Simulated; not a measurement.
# The complex V_Ga-Bi_N in GaN (F-43m) at charge +1, part 2 of 2

How does the lattice of GaN (F-43m) respond to V_Ga-Bi_N at charge +1, and which states lie at the filling edge? The model is a cell of 54 host atoms with 1 site emptied and Bi put on another atom's site.

Plane-wave PAW DFT, r2SCAN; relaxation and single points of a defect supercell at fixed charge in a uniform background.

So far: Set-up; Relaxation, r2SCAN.

## (3) Single point

Level of this step: plane-wave PAW DFT, r2SCAN; single point of a charged defect supercell on the structure relaxed with r2SCAN; PAW set soft_1.

This run also reports how far each state near the gap is spread, and the spin density at the nuclei.

Contents of qp1_M2.point/input.yaml:

```yaml
crystal:
  checkpoint: "../qp1_M2.relax.run"
  host: checkpoint
total_charge: 1
basis:
  ecutwfc: 500
  xc_grid: 2
hamiltonian:
  xc: r2scan
  pseudopotentials: { kind: paw, paw: { folder: soft_1 } }
kpoints:
  mp_grid: { grid: [2, 2, 2], shift: [0.5, 0.5, 0.5] }
magnetization:
  spin_polarized: true
  initial_magnetization: 2
  spin_locking: { lock_magnetization: hard }
scf:
  occupations: { method: fixed }
  max_iter: 80
output:
  forces: true
  eigenvalues: true
  charged_corrections:
    epsilon: 6.0
    static_epsilon: 10.56
    defect_position: [0.375, 0.541667, 0.708333]
  eigenstates: { localisation: true }
  populations: true
  efg: {}
checkpoint:
  read: "../qp1_M2.relax.run"
  write: "../qp1_M2.point.run"
  compress: false
  write_wavefunctions: false
  write_every: 100000
```

Command:

```console
dft run input.yaml --threads 4 --pin off --max-ram 15073MiB --backend cpu --events-out ev --progress --plain --runs-dir out
```

Numbers of over 12 decimals in the logs are rounded to 6 here.

What it wrote:

```text
[...]
crystal.checkpoint: the structure is that of <dir>, a `relax` run, at its step 13: its result, under r2scan at a charge of 1 e; 53 atoms read, 0 with a starting moment; crystal.structure_sha256 for this input is
Bi: output.efg is read without spin–orbit coupling, which moves field gradients at and beside such atoms by some per cent and up to a factor of two; PAW files take it under magnetization.noncollinear and magnetization.spin_orbit
[...]
Crystal: 53 atoms, lattice volume = 614.353 Å³
Basis set: ecut = 500 eV, 15593 PW (Γ), exchange–correlation on 144×144×144 points (8 copies of the dense FFT grid, shifted against one another)
Bands: 295, of which v1, the nominal top of the filled ones, is band 241 counted from 1 (240 counted from 0)
Symmetry: 1 space group operations
[...]
k-points: 4 of 8 (time reversal used)
[...]
Stability of the state it starts from, as read at its close in the collinear treatment: not read, because the mixer in use, unlike msr1, does not test its closes by its own steps (another_mixer); its run was given moments
Starting moments: Σ|m| = 2 μB on 53 of 53 sites; this step starts from the density that it was given
[...]
SCF iter   1: F=—  HF=-121004.437632 eV  |F-HF|=—  |Δ(HF+E_count)|=         —  Δρ=6.40e-7 (↑6.35e-7 ↓6.40e-7)  dr2=1.11e-8  dr2_τ=3.43e-11  dr2_m=8.09e-12  M=2.000 μB ∫|m|=2.178 μB  β_m=1.20  ethr=7.29e-12  ⟨swp⟩=3.1  Hψ=5820  notcnv=0
[...]
SCF iter   2: F=-121004.437632 eV  HF=-121004.437632 eV  |F-HF|=6.98e-10  |Δ(HF+E_count)|=  7.28e-10  Δρ=4.86e-7 (↑4.66e-7 ↓4.86e-7)  dr2=6.16e-9  dr2_τ=2.07e-11  dr2_m=6.57e-12  M=2.000 μB ∫|m|=2.178 μB  ethr=2.30e-12  ⟨swp⟩=2.0  Hψ=4296  notcnv=0
SCF 1 converged in 2 iterations: F = -121004.437632 eV  dr2 = 6.16e-9
[...]
this state was not tested for a lower state beside it, because the mixer in use, unlike msr1, does not test its closes by its own steps (another_mixer; see scf.mixing.algorithm and scf.lower_state_search)
SCF converged after 2 iterations
Magnetization: 2.0000 μB (242.0000 up, 240.0000 down)
Absolute magnetization: 2.1834 μB (∫|ρ↑−ρ↓|, with the PAW one-centre terms)
[...]
Per-site moments (μB) at R_I (Å): [(5.2140321911455167e-5, 0.802464), (0.000865477, 0.799999), (0.000157561, 0.802408), [... 50 left out ...]
Free energy (F): -121004.437632 eV
[...]
Internal energy: -121004.437632 eV  (E = F + TS)
E sigma→0 (E₀):  -121004.437632 eV
Fermi energy:    11.535016 (↑ 11.584562, ↓ 9.533354) eV
[...]
--- Forces (eV/Å), atoms counted from 1 ---
  atom   1  Ga    -0.00077997     0.00089569     0.00053629
  atom   2  N      0.00163104    -0.00068891    -0.00229816
  [... 5 atoms left out ...]
  atom   8  N      0.00835158    -0.00344581    -0.00654485
  [... 9 atoms left out ...]
  atom  18  N     -0.00200335     0.00070251     0.00026425
  [... 6 atoms left out ...]
  atom  25  Ga    -0.00845313    -0.00188785     0.00549690
  [... 3 atoms left out ...]
  atom  29  Ga     0.00171807    -0.00056199     0.00049977
  atom  30  Bi    -0.00165789     0.00302254    -0.00667135
  [... 3 atoms left out ...]
  atom  34  N     -0.00183328    -0.00063336     0.00174751
  atom  35  N      0.00224110     0.00035445     0.00309874
  [... 9 atoms left out ...]
  atom  45  N      0.00301315    -0.00351380    -0.00105430
  atom  46  Ga     0.00000871     0.00397582     0.00148150
  atom  47  N     -0.00118461    -0.00424399    -0.00068401
  [... 6 atoms left out ...]
  max |Σ_I F_I| component: 1.96e-3 eV/Å
--- PAW observables at the nuclei: V_zz in 10²¹ V/m², potentials from the cell's mean, atoms counted from 1 ---
  [... 14 lines on atoms farther from the defect left out ...]
  atom   8  N  V_zz =    +1.386480   η = 0.3498   by run symmetry: allowed
            electrostatic potential = -517.990551 V   contact ρ = 1412.739987 e/Å³   contact ρ_s (e/Å³): all electrons +0.199637, valence +0.205432
  [... 18 lines on atoms farther from the defect left out ...]
  atom  18  N  V_zz =    +2.053862   η = 0.0866   by run symmetry: allowed
[...]
atom  25  Ga V_zz =   +13.282302   η = 0.2786   by run symmetry: allowed
[...]
atom  29  Ga V_zz =    +8.861446   η = 0.2125   by run symmetry: allowed
[...]
atom  30  Bi V_zz =   +30.195687   η = 0.2666   by run symmetry: allowed
[...]
atom  34  N  V_zz =    +2.051132   η = 0.1162   by run symmetry: allowed
[...]
atom  35  N  V_zz =    +1.035327   η = 0.3280   by run symmetry: allowed
[...]
atom  45  N  V_zz =    +1.449058   η = 0.3348   by run symmetry: allowed
[...]
atom  46  Ga V_zz =   +14.651739   η = 0.2424   by run symmetry: allowed
[...]
atom  47  N  V_zz =    +0.891589   η = 0.6452   by run symmetry: allowed
[...]
--- Charged-cell corrections in eV (Makov–Payne, q = +1.000 e, ε = 6.000 of the electrons, 10.560 with the ions) ---
[...]
E_corr1          = +0.407697  (monopole, q²α_M/2εL)
  F Makov-Payne    = n/a  (the rows are of the electrons' constant alone; dft place-levels tells what screens the charge)
[...]
--- Band table (eV; the first three rows and the last of 8) ---
[...]
[... further k-points left out ...]
--- Löwdin populations: 53 sites ---
  site symbol       q [e]    m [muB]
     0     Ga     12.1488     0.0001
     1      N      5.7984     0.0012
  [... 5 atoms left out ...]
     7      N      5.7820     0.0118
  [... 9 atoms left out ...]
    17      N      5.8003     0.1330
  [... 6 atoms left out ...]
    24     Ga     12.3533     0.2278
  [... 3 atoms left out ...]
    28     Ga     12.4234     0.3178
    29     Bi     13.8176     0.2445
  [... 3 atoms left out ...]
    33      N      5.8016     0.1206
    34      N      5.8118     0.2091
  [... 9 atoms left out ...]
    44      N      5.7818     0.0108
    45     Ga     12.3277     0.1972
    46      N      5.7867     0.0398
  [... 6 atoms left out ...]
  spilling = 0.001762 (of n_electrons = 482.000000)
```

The job ended after 89 s (4 threads of Arm Neoverse V2, shared host; peak memory 4.8 GiB; 5.8 min of CPU time).

From eigenstates.tsv, first k-point; energies on the run's zero. The participation number counts the atoms that a state is spread over, of 53; bands count from 0.

```csv
spin,band,energy (eV),occupation,participation,largest share on,share
down,234,8.892,1.00,32.4,N34,0.05
down,235,8.954,1.00,34.8,N35,0.06
down,236,9.082,1.00,33.7,N51,0.05
down,237,9.086,1.00,33.2,N14,0.05
down,238,9.526,1.00,28.7,N39,0.05
down,239,9.533,1.00,29.3,N2,0.05
down,240,12.007,0.00,14.8,Ga29,0.13
down,241,12.396,0.00,18.8,Bi30,0.13
down,242,12.861,0.00,12.5,Bi30,0.19
down,243,12.918,0.00,34.7,Bi30,0.09
down,244,14.239,0.00,44.6,Ga46,0.05
up,236,9.033,1.00,33.3,N51,0.05
up,237,9.044,1.00,33.5,N16,0.04
up,238,9.489,1.00,28.1,N39,0.06
up,239,9.498,1.00,28.4,N2,0.05
up,240,11.171,1.00,12.1,Ga29,0.15
up,241,11.585,1.00,13.7,Bi30,0.15
up,242,12.446,0.00,11.1,Bi30,0.18
up,243,12.747,0.00,51.3,Bi30,0.04
up,244,13.976,0.00,28.7,Bi30,0.10
up,245,14.124,0.00,33.0,Ga46,0.08
up,246,14.343,0.00,48.0,Bi30,0.05
```

Under r2SCAN at the first k-point of a 2×2×2 shifted mesh, the highest filled state is spin up, spread over 14 of 53 atoms, and the lowest empty one, 0.42 eV above it, is spin down, spread over 15 of 53 atoms.

Löwdin populations of the atoms near the centre, and their excess over far atoms of the same element, which can also hold differences between inequivalent host sites (the log counts sites from 0):

```csv
atom,distance from the centre (Å),electrons,excess
Bi30,0.55,13.818,-
N34,2.53,5.802,0.005
N35,2.55,5.812,0.015
Ga29,2.56,12.423,0.275
N18,2.56,5.800,0.004
Ga25,2.59,12.353,0.205
Ga46,2.60,12.328,0.179
N8,3.31,5.782,-0.014
```

The largest moments in the atoms' spheres: N35 0.16, N18 0.11, N34 0.10, Bi30 0.09, N28 0.07, N26 0.05 μB.

Contact couplings A = (2/3) μ0 ge μB gN μN ρs / (2S h), for each element's most abundant magnetic isotope:

```csv
atom,isotope,distance from the centre (Å),contact spin density (e/Å³),A (MHz)
Bi30,209Bi,0.55,111,5991.2
Ga29,69Ga,2.56,7.13,568.2
Ga25,69Ga,2.59,4.18,333.5
Ga46,69Ga,2.60,3.22,256.9
Ga27,69Ga,5.12,0.713,56.8
Ga11,69Ga,5.12,0.595,47.5
Ga23,69Ga,4.00,0.423,33.7
Ga9,69Ga,5.13,0.403,32.1
N35,14N,2.55,1.32,31.7
Ga21,69Ga,3.99,0.387,30.8
```

From the caveats of place-levels on the r2SCAN run of this state at a 2×2×2 shifted mesh, each cut to its opening words:

- charge +1 (2 μB): it parts from the run at its places by a charge that spreads by about 1.8 Å along one vector (1.3 Å or more is wide), by its potential at epsilon 6, taken for [...]
- charge +1 (2 μB): its moments are held at its close (magnetization.spin_locking), by a field of 0.013 eV a Bohr magneton, and its energy and levels are of the state that this [...]
- charge +1 (2 μB): flagged: stability check not made

## (4) Summary of results

| Item | Value |
| --- | --- |
| charge | +1 |
| total moment | 2.00 μB, locked in the input |
| energy over the lowest state of this charge, uncorrected | 0.58 eV |
| energy gained in the first finished relaxation of this state as set up | 16.34 eV, from the randomly displaced start |
| largest displacement from the ideal sites | 1.53 Å |
| atoms nearest to the centre | Bi 0.55, N 2.53, N 2.55, Ga 2.56, N 2.56, Ga 2.59, Ga 2.60 Å |
| correction by place-levels, image charge and alignment (r2SCAN) | 0.44 eV |
| highest filled state at the first k-point | spin up, spread over 14 of 53 atoms |
| lowest empty state at the first k-point | 0.42 eV above it, spin down, spread over 15 of 53 atoms |
| largest contact hyperfine coupling | 5991 MHz (209Bi, Bi30) |

In words: At charge +1 the cell relaxes by 16.34 eV from its start (a figure that depends in part on that start) in its first finished relaxation; after the last one (r2SCAN) atoms stand up to 1.53 Å from the ideal sites; at the first k-point the highest filled state is spread over 14 of 53 atoms and the lowest empty one lies 0.42 eV above it. place-levels (r2SCAN) holds charge +1 at 0 μB (lowest) and 2 μB (0.60 eV over the lowest), and puts (+1/0) at 2.11 eV above the valence top, with a gap of 2.17 eV. Another run of this charge, with another spin or start, lies 0.58 eV lower under r2SCAN at a 2×2×2 shifted mesh, so this is not the ground state. The energy fell by 16.343 eV from the randomly displaced start; against the sites as typed, Bi30 ends farthest off, by 1.53 Å, once the mean shift is taken out. Limits: r2SCAN makes the gap too small and tends to spread out bound carriers; spin–orbit coupling, which can matter with heavy atoms, is left out.

[Logs are printed without paths, hosts, clocks, repeated set-up lines and the standing remarks that a program may print on its own settings, such as how far it seeks lower states.]

[Hosts, paths, dates, database ids (printed as entryN), source tags and the programs' standing remarks are cut or masked in the printed files.]

[A defect's name tells the site on which it was built; relaxed atoms can leave that site.]

[For some hosts the program warned that the k-mesh of the response run may be too coarse for force constants and the static dielectric constant; such warnings are not shown here.]
